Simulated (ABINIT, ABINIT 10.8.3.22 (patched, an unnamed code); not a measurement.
## A GW run on MgO (Fm-3m) in ABINIT, with inputs changed

A base run on MgO (Fm-3m), then changed inputs.

Program: ABINIT 10.8.3.22 (patched build). Level of theory: PBE and many-body steps on it, plane waves. Results are calculated unless marked as measured.

**1. Set-up**

Symmetry: Fm-3m, No. 225, cubic system. Conventional cell: a = 4.194 Å, b = 4.194 Å, c = 4.194 Å, α = 90.00°, β = 90.00°, γ = 90.00°. Nearest to Mg lie 6 O at 2.10 Å. O has 6 Mg at 2.10 Å nearest. Farther neighbours and most contacts between anions are not listed.

As a file:

```cif
data_structure
_symmetry_space_group_name_H-M 'Fm-3m'
_symmetry_Int_Tables_number 225
_cell_length_a 4.1940
_cell_length_b 4.1940
_cell_length_c 4.1940
_cell_angle_alpha 90.000
_cell_angle_beta 90.000
_cell_angle_gamma 90.000
_cell_volume 73.77
loop_
_atom_site_label
_atom_site_type_symbol
_atom_site_symmetry_multiplicity
_atom_site_Wyckoff_symbol
_atom_site_fract_x
_atom_site_fract_y
_atom_site_fract_z
_atom_site_occupancy
Mg1 Mg 4 a 0.00000 0.00000 0.00000 1
O1 O 4 b 0.50000 0.00000 0.00000 1
```

The cell and positions are those that the Materials Project relaxed with its own functionals (PBE, PBE+U or r2SCAN), kept fixed.

**2. Screening, 4×4×4 mesh, 30 bands, screening to 141.5 eV**

This step: ABINIT 10.8.3.22 (patched build); RPA screening on PBE, plane waves, norm-conserving pseudopotentials.

The RPA dielectric matrix is built and inverted for each q.

File run.abi:

```
acell 3*1.0 Angstrom
rprim 
  -0.000000000000 2.097001392700 2.097001392700
  2.097001392700 -0.000000000000 2.097001392700
  2.097001392700 2.097001392700 -0.000000000000
ntypat 2
znucl 12 8
natom 2
typat 1 2
xred 
  0.000000000000 0.000000000000 0.000000000000
  0.500000000000 0.500000000000 0.500000000000
pp_dirpath "pseudos"
pseudos "Mg.upf, O.upf"
ecut 38
ngkpt 4 4 4
nshiftk 1
shiftk 0 0 0
kptopt 1
chksymbreak 0
istwfk *1
occopt 1
irdwfk 1
optdriver 3
nband 30
ecuteps 5.2
inclvkb 2
awtr 1
symchi 1
indata_prefix "in"
outdata_prefix "out"
tmpdata_prefix "tmp"
```

Started as:

```
> abinit run.abi > log
```

The log of the run:

```text
.Version 10.8.3.22 of ABINIT. v10.8.2 released Aug 2026.

 Symmetries : space group Fm -3 m (#225); Bravais cF (face-center cubic)
[... echo of the input left out ...]
== DATASET  1 ==================================================================
-   mpi_nproc: 1, omp_nthreads: -1 (-1 if OMP is not activated)

--- !DatasetInfo
iteration_state: {dtset: 1, }
dimensions: {natom: 2, nkpt: 8, mband: 30, nsppol: 1, nspinor: 1, nspden: 1, mpw: 1411, }
cutoff_energies: {ecut:  38.0, pawecutdg:  -1.0, }
electrons: {nelect:   1.60000000E+01, charge:   0.00000000E+00, occopt:   1.00000000E+00, tsmear:   1.00000000E-02, }

 SCREENING: Calculation of the susceptibility and dielectric matrices

 Based on a program developped by R.W. Godby, V. Olevano, G. Onida, and L. Reining.
 Incorporated in ABINIT by V. Olevano, G.-M. Rignanese, and M. Torrent.
.Using double precision arithmetic ; gwpc =  8

[... cell and pseudopotentials left out ...]
--------------------------------------------------------------------------------

 ==== K-mesh for the wavefunctions ====
 Number of points in the irreducible wedge :     8
[... list of points left out ...]
 Together with 48 symmetry operations and time-reversal symmetry
 yields    64 points in the full Brillouin Zone.

 ==== Q-mesh for the screening function ====
 Number of points in the irreducible wedge :     8
[... list of points left out ...]
 Together with 48 symmetry operations and time-reversal symmetry
 yields    64 points in the full Brillouin Zone.

 setmesh: FFT mesh size selected  =    24x   24x   24
          total number of points  =        13824

 vcoul_init : cutoff-mode = AUXILIARY_FUNCTION
 q-points for optical limit:   1
     1)      0.000010    0.000020    0.000030

- screening: taking advantage of time-reversal symmetry
- Maximum band index for partially occupied states nbvw = 8
- Remaining bands to be divided among processors   nbcw = 22
- Number of bands treated by each node ~22

 Number of electrons calculated from density =   16.0000; Expected =   16.0000
 average of density, n =  0.128557
 r_s =    1.2291
 omega_plasma =   34.5863 [eV]

 calculating chi0 at frequencies [eV] :
  1    0.000000E+00    0.000000E+00
  2    0.000000E+00    3.458631E+01

--------------------------------------------------------------------------------
  q-point number  1        q = ( 0.000000, 0.000000, 0.000000) [r.l.u.]
--------------------------------------------------------------------------------
[... chi0 elements left out ...]
 For q-point:  0.000010 0.000020 0.000030
  dielectric constant =   3.1841
  dielectric constant without local fields =   3.3875

  Average fulfillment of the sum rule on Im[epsilon] for q-point    1 :     32.12  [%]
[... wings left out ...]
  q-point number  2        q = ( 0.250000, 0.000000, 0.000000) [r.l.u.]
--------------------------------------------------------------------------------
[... chi0 elements left out ...]
  Average fulfillment of the sum rule on Im[epsilon] for q-point    2 :     50.68  [%]

 [... 6 further q-points ...]
```

Elapsed: 7 s, on 1 MPI rank of Arm Neoverse V1, shared host; peak memory 0.12 GiB.

Numbers from this step:

- ε∞ with local fields, on this mesh, along the program's q direction: 3.184
- the same without local fields: 3.388
- plasma frequency: 34.59 eV
- plane waves in the screening matrix: 65

Local fields lower ε∞ by 6 %. On a Γ-centred mesh this coarse the value itself is usually too large, while a short band sum pulls it down.

**3. Base**

The self-energy is evaluated for the states that the input lists, and the levels follow from it, in one-shot runs by the linearised quasiparticle equation.

This step: G0W0 on PBE, plane waves, norm-conserving pseudopotentials.

run.abi, as its differences from that of step 2:

```diff
@@ -23,8 +23,15 @@
 irdwfk 1
-optdriver 3
+optdriver 4
 nband 30
+gwcalctyp 0
+ecutsigx 38
+symsigma 1
+nkptgw 1
+kptgw 
+  0.0000000000 0.0000000000 0.0000000000
+bdgw 
+  6 12
 ecuteps 5.2
-inclvkb 2
-awtr 1
-symchi 1
+irdscr 1
+ppmodel 1
 indata_prefix "in"
```

Started as:

```
> abinit run.abi > log
```

The log of the run:

```text
.Version 10.8.3.22 of ABINIT. v10.8.2 released Aug 2026.

 Symmetries : space group Fm -3 m (#225); Bravais cF (face-center cubic)
[... echo of the input left out ...]
== DATASET  1 ==================================================================
-   mpi_nproc: 1, omp_nthreads: -1 (-1 if OMP is not activated)

--- !DatasetInfo
iteration_state: {dtset: 1, }
dimensions: {natom: 2, nkpt: 8, mband: 30, nsppol: 1, nspinor: 1, nspden: 1, mpw: 1411, }
cutoff_energies: {ecut:  38.0, pawecutdg:  -1.0, }
electrons: {nelect:   1.60000000E+01, charge:   0.00000000E+00, occopt:   1.00000000E+00, tsmear:   1.00000000E-02, }

 SIGMA: Calculation of the GW corrections

 Based on a program developped by R.W. Godby, V. Olevano, G. Onida, and L. Reining.
 Incorporated in ABINIT by V. Olevano, G.-M. Rignanese, and M. Torrent.
.Using double precision arithmetic ; gwpc =  8

[... cell and pseudopotentials left out ...]
--------------------------------------------------------------------------------

 ==== K-mesh for the wavefunctions ====
 Number of points in the irreducible wedge :     8
[... list of points left out ...]
 Together with 48 symmetry operations and time-reversal symmetry
 yields    64 points in the full Brillouin Zone.

 ==== Q-mesh for screening function ====
 Number of points in the irreducible wedge :     8
[... list of points left out ...]
 Together with 48 symmetry operations and time-reversal symmetry
 yields    64 points in the full Brillouin Zone.

 vcoul_init : cutoff-mode = AUXILIARY_FUNCTION
 q-points for optical limit:   1
     1)      0.000010    0.000020    0.000030
 setmesh: FFT mesh size selected  =    32x   32x   32
          total number of points  =        32768

 Number of electrons calculated from density =   16.0000; Expected =   16.0000
 average of density, n =  0.128557
 r_s =    1.2291
 omega_plasma =   34.5863 [eV]

 === KS Band Gaps ===
  >>>> For spin  1
   Minimum direct gap =   4.8948 [eV], located at k-point      :   0.0000  0.0000  0.0000
   Fundamental gap    =   4.8948 [eV], Top of valence bands at :   0.0000  0.0000  0.0000
                                       Bottom of conduction at :   0.0000  0.0000  0.0000
 SIGMA fundamental parameters:
 PLASMON POLE MODEL  1
 number of plane-waves for SigmaX                 1411
 number of plane-waves for SigmaC and W             65
 number of plane-waves for wavefunctions          1411
 number of bands                                    30
 number of independent spin polarizations            1
 number of spinorial components                      1
 number of k-points in IBZ                           8
 number of q-points in IBZ                           8
 number of symmetry operations                      48
 number of k-points in BZ                           64
 number of q-points in BZ                           64
 number of frequencies for dSigma/dE                 9
 frequency step for dSigma/dE [eV]                0.25
 number of omega for Sigma on real axis              0
 max omega for Sigma on real axis  [eV]           0.00
 zcut for avoiding poles [eV]                     0.10

 EPSILON^-1 parameters (SCR file):
 dimension of the eps^-1 matrix on file             65
 dimension of the eps^-1 matrix used                65
 number of plane-waves for wavefunctions          1411
 number of bands                                    30
 number of q-points in IBZ                           8
 number of frequencies                               2
 number of real frequencies                          1
 number of imag frequencies                          1

 matrix elements of self-energy operator (all in [eV])

 Perturbative Calculation

--- !SelfEnergy_ee
iteration_state: {dtset: 1, }
kpoint     : [   0.000,    0.000,    0.000, ]
spin       : 1
KS_gap     :    4.895
QP_gap     :    7.003
Delta_QP_KS:    2.108
data: !SigmaeeData |
     Band     E0 <VxcDFT>   SigX SigC(E0)      Z dSigC/dE  Sig(E)    E-E0       E
        6   4.841 -20.158 -25.612   4.441   0.810  -0.234 -20.979  -0.822   4.019
        7   4.841 -20.158 -25.612   4.441   0.810  -0.234 -20.979  -0.822   4.019
        8   4.841 -20.158 -25.612   4.441   0.810  -0.234 -20.979  -0.822   4.019
        9   9.736 -13.556  -8.781  -3.274   0.856  -0.168 -12.270   1.286  11.022
       10  20.877  -9.636  -3.703  -4.153   0.860  -0.162  -8.105   1.532  22.409
       11  20.877  -9.636  -3.703  -4.153   0.860  -0.162  -8.105   1.532  22.409
       12  20.877  -9.636  -3.703  -4.153   0.860  -0.162  -8.105   1.532  22.409

== END DATASET(S) ==============================================================
================================================================================

 -outvars: echo values of variables after computation  --------
           etotal      0.0000000000E+00
            nband          30
             nkpt           8
          spgroup         225
 [... the other variables as echoed above ...]

 Calculation completed.
```

Run time: 2.4 s. Hardware: 1 MPI rank; peak memory 0.12 GiB.

Numbers from this step:

| Property | Result |
| --- | --- |
| G0W0 gap on the points computed | 7.003 eV |
| starting gap on the mesh | 4.895 eV |
| k of the valence top | 0, 0, 0 |
| k of the conduction bottom | 0, 0, 0 |
| Z at the valence top | 0.81 |
| Z at the conduction bottom | 0.856 |
| least direct G0W0 gap on the computed points | 7.003 eV |

The gap on the mesh goes from 4.89 eV to 7.00 eV, a correction of +2.11 eV.

**4. No symmetry in the self-energy**

run.abi, as its differences from that of step 3:

```diff
@@ -27,3 +27,3 @@
 ecutsigx 38
-symsigma 1
+symsigma 0
 nkptgw 1
```

Started as:

```
> abinit run.abi > log
```

The log of the run:

```text
.Version 10.8.3.22 of ABINIT. v10.8.2 released Aug 2026.

 Symmetries : space group Fm -3 m (#225); Bravais cF (face-center cubic)
[... echo of the input left out ...]
== DATASET  1 ==================================================================
-   mpi_nproc: 1, omp_nthreads: -1 (-1 if OMP is not activated)

--- !DatasetInfo
iteration_state: {dtset: 1, }
dimensions: {natom: 2, nkpt: 8, mband: 30, nsppol: 1, nspinor: 1, nspden: 1, mpw: 1411, }
cutoff_energies: {ecut:  38.0, pawecutdg:  -1.0, }
electrons: {nelect:   1.60000000E+01, charge:   0.00000000E+00, occopt:   1.00000000E+00, tsmear:   1.00000000E-02, }

 SIGMA: Calculation of the GW corrections

 Based on a program developped by R.W. Godby, V. Olevano, G. Onida, and L. Reining.
 Incorporated in ABINIT by V. Olevano, G.-M. Rignanese, and M. Torrent.
.Using double precision arithmetic ; gwpc =  8

[... cell and pseudopotentials left out ...]
--------------------------------------------------------------------------------

 ==== K-mesh for the wavefunctions ====
 Number of points in the irreducible wedge :     8
[... list of points left out ...]
 Together with 48 symmetry operations and time-reversal symmetry
 yields    64 points in the full Brillouin Zone.

 ==== Q-mesh for screening function ====
 Number of points in the irreducible wedge :     8
[... list of points left out ...]
 Together with 48 symmetry operations and time-reversal symmetry
 yields    64 points in the full Brillouin Zone.

 vcoul_init : cutoff-mode = AUXILIARY_FUNCTION
 q-points for optical limit:   1
     1)      0.000010    0.000020    0.000030
 setmesh: FFT mesh size selected  =    32x   32x   32
          total number of points  =        32768

 Number of electrons calculated from density =   16.0000; Expected =   16.0000
[...]
number of q-points in BZ                           64
 number of frequencies for dSigma/dE                 9
 frequency step for dSigma/dE [eV]                0.25
 number of omega for Sigma on real axis              0
 max omega for Sigma on real axis  [eV]           0.00
 zcut for avoiding poles [eV]                     0.10

 EPSILON^-1 parameters (SCR file):
 dimension of the eps^-1 matrix on file             65
 dimension of the eps^-1 matrix used                65
 number of plane-waves for wavefunctions          1411
 number of bands                                    30
 number of q-points in IBZ                           8
 number of frequencies                               2
 number of real frequencies                          1
 number of imag frequencies                          1

 matrix elements of self-energy operator (all in [eV])

 Perturbative Calculation

--- !SelfEnergy_ee
iteration_state: {dtset: 1, }
kpoint     : [   0.000,    0.000,    0.000, ]
spin       : 1
KS_gap     :    4.895
QP_gap     :    7.003
Delta_QP_KS:    2.108
data: !SigmaeeData |
     Band     E0 <VxcDFT>   SigX SigC(E0)      Z dSigC/dE  Sig(E)    E-E0       E
        6   4.841 -20.158 -25.612   4.439   0.810  -0.234 -20.980  -0.823   4.018
        7   4.841 -20.158 -25.612   4.442   0.810  -0.234 -20.978  -0.821   4.020
        8   4.841 -20.158 -25.612   4.440   0.810  -0.234 -20.979  -0.822   4.019
        9   9.736 -13.556  -8.781  -3.274   0.856  -0.168 -12.270   1.286  11.022
       10  20.877  -9.636  -3.703  -4.154   0.860  -0.162  -8.105   1.531  22.408
       11  20.877  -9.636  -3.703  -4.152   0.861  -0.161  -8.102   1.534  22.411
       12  20.877  -9.636  -3.703  -4.154   0.860  -0.163  -8.106   1.531  22.407

== END DATASET(S) ==============================================================
================================================================================

 -outvars: echo values of variables after computation  --------
           etotal      0.0000000000E+00
            nband          30
             nkpt           8
          spgroup         225
 [... the other variables as echoed above ...]

 Calculation completed.
```

Elapsed: 7.3 s, on 1 MPI rank; peak memory 0.12 GiB.

Numbers from this step:

* G0W0 gap on the points computed: 7.002 eV
* starting gap on the mesh: 4.895 eV
* k of the valence top: 0, 0, 0
* k of the conduction bottom: 0, 0, 0
* Z at the valence top: 0.81
* Z at the conduction bottom: 0.856
* least direct G0W0 gap on the computed points: 7.002 eV

Against G0W0 in ABINIT (4×4×4 mesh, 30 bands, screening to 141.5 eV, Godby-Needs plasmon pole), the gap moves by −0.001 eV.

**5. Another k mesh than the file's**

run.abi, as its differences from that of step 4:

```diff
@@ -15,3 +15,3 @@
 ecut 38
-ngkpt 4 4 4
+ngkpt 5 5 5
 nshiftk 1
@@ -27,3 +27,3 @@
 ecutsigx 38
-symsigma 0
+symsigma 1
 nkptgw 1
```

Started as:

```
> abinit run.abi > log
```

The log of the run:

```text
.Version 10.8.3.22 of ABINIT. v10.8.2 released Aug 2026.

 Symmetries : space group Fm -3 m (#225); Bravais cF (face-center cubic)
================================================================================
 Values of the parameters that define the memory need of the present run
     intxc =       0    ionmov =       0      iscf =       7    lmnmax =       5
     lnmax =       5     mgfft =      32  mpssoang =       3    mqgrid =    3001
     natom =       2  nloc_mem =       1    nspden =       1   nspinor =       1
    nsppol =       1      nsym =      48    n1xccc =    2501    ntypat =       2
    occopt =       1   xclevel =       2
-    mband =          30        mffmem =           1         mkmem =          10
       mpw =        1411          nfft =       32768          nkpt =          10
================================================================================
  Rough estimation (10% accuracy) of disk space for files :
================================================================================

--------------------------------------------------------------------------------
------------- Echo of variables that govern the present computation ------------
--------------------------------------------------------------------------------
 -outvars: echo values of preprocessed input variables --------
            acell      1.8897261259E+00  1.8897261259E+00  1.8897261259E+00 Bohr

             bdgw           6      12
      chksymbreak           0
             ecut      3.80000000E+01 Hartree
          ecuteps      5.20000000E+00 Hartree
         ecutsigx      3.80000000E+01 Hartree
          ecutwfn      3.80000000E+01 Hartree
-          fftalg         112
           irdscr           1
           irdwfk           1

              ixc     -101130
[...]
SIGMA: Calculation of the GW corrections

 Based on a program developped by R.W. Godby, V. Olevano, G. Onida, and L. Reining.
 Incorporated in ABINIT by V. Olevano, G.-M. Rignanese, and M. Torrent.
.Using double precision arithmetic ; gwpc =  8

 Real(R)+Recip(G) space primitive vectors, cartesian coordinates (Bohr,Bohr^-1):
 R(1)=  0.0000000  3.9627583  3.9627583  G(1)= -0.1261747  0.1261747  0.1261747
 R(2)=  3.9627583  0.0000000  3.9627583  G(2)=  0.1261747 -0.1261747  0.1261747
 R(3)=  3.9627583  3.9627583  0.0000000  G(3)=  0.1261747  0.1261747 -0.1261747
 Unit cell volume ucvol=  1.2445798E+02 bohr^3
 Angles (23,13,12)=  6.00000000E+01  6.00000000E+01  6.00000000E+01 degrees

--- Pseudopotential description ------------------------------------------------
- Mg Generated using ONCVPSP code by D. R. Hamann
- 12.00000  10.00000  171031                  znucl, zion, pspdat
12 -101130 1 -1 1510                          pspcod,pspxc,lmax,lloc,mmax
     nproj     2     2     0
  pspatm : epsatm=    9.22893308
         --- l  ekb(1:nproj) -->
[...]
pspatm: atomic psp has been read  and splines computed

- O Generated using ONCVPSP code by D. R. Hamann
-  8.00000   6.00000  171031                  znucl, zion, pspdat
12 -101130 2 -1 936                           pspcod,pspxc,lmax,lloc,mmax
     nproj     2     2     1
  pspatm : epsatm=    6.19545534
         --- l  ekb(1:nproj) -->
             0    6.056735    0.824024
             1   -4.717130   -1.149271
             2   -1.331955
 pspatm: atomic psp has been read  and splines computed

   2.46790215E+02                                ecore*ucvol(ha*bohr**3)
--------------------------------------------------------------------------------

--- !ERROR
message: |
    Cannot continue, basic dimensions/parameters reported in the header do not agree with input file.
    Check consistency between the content of the WFK external file and the input file.

--- from the log ---
Cannot continue, basic dimensions/parameters reported in the header do not agree with input file.
    Check consistency between the content of the WFK external file and the input file.
```

Wall time 1.2 s (1 MPI rank); peak memory 0.05 GiB.

The run stopped with an error after 1.2 s.

The program's words: Cannot continue, basic dimensions/parameters reported in the header do not agree with input file. Check consistency between the content of the WFK external file and the input file.

The fault put into this input: another k mesh than the file's.

**6. Side by side**

Times are wall times on 1 MPI rank of Arm Neoverse V1, shared host, good to a factor of about two. A run's time includes the screening step that it read.

| run | mesh | bands | screening cutoff (eV) | DFT gap (eV) | gap on the mesh (eV) | direct (eV) | ε∞ used | time |
| --- | --- | --- | --- | --- | --- | --- | --- | --- |
| base | 4×4×4 | 30 | 141.5 | 4.895 | 7.003 | 7.003 | 3.18 | 9.4 s |
| no symmetry in the self-energy | 4×4×4 | 30 | 141.5 | 4.895 | 7.002 | 7.002 | 3.18 | 14 s |

**7. Results**

```yaml
base: 7.003 eV
no_symmetry_in_the_self_energy: 7.002 eV
known_limits: not at the basis limit; coarse k mesh
```

**Reading.** No symmetry in the self-energy: no change against base (keys changed: symsigma). Bands and cutoff are finite, so the gap is not at the basis limit. The miss can reach some tenths of an eV and take either sign; the mesh is an error of its own. In the G0W0 runs levels were corrected at 1 k point alone, so a gap called «on the mesh» is the least over those, and an edge elsewhere would be missed. The 4×4×4 mesh is coarse for this cell, which bears on the long-range parts of exchange and screening.

[Paths, hosts, dates, memory and timing lines, banners, echoed tables and standing remarks are left out of the program output.]

[Logs are printed without paths, hosts, clocks, repeated set-up lines and the standing remarks that a program may print on its own settings, such as how far it seeks lower states.]

[Runs of the session that timed out or met a known fault of the program may be left out.]

[Hosts, paths, dates, database ids (printed as entryN), source tags and the programs' standing remarks are cut or masked in the printed files.]

[G0W0 gaps are taken among the corrected bands and points alone; a level outside them can change the order at an edge.]

[Where the unnamed code stands beside ABINIT at settings called matched, ABINIT's density can come from a denser mesh and the files from another edition; pairs whose starting gaps differed by over 0.03 eV were left out, so agreement reads better than it is.]
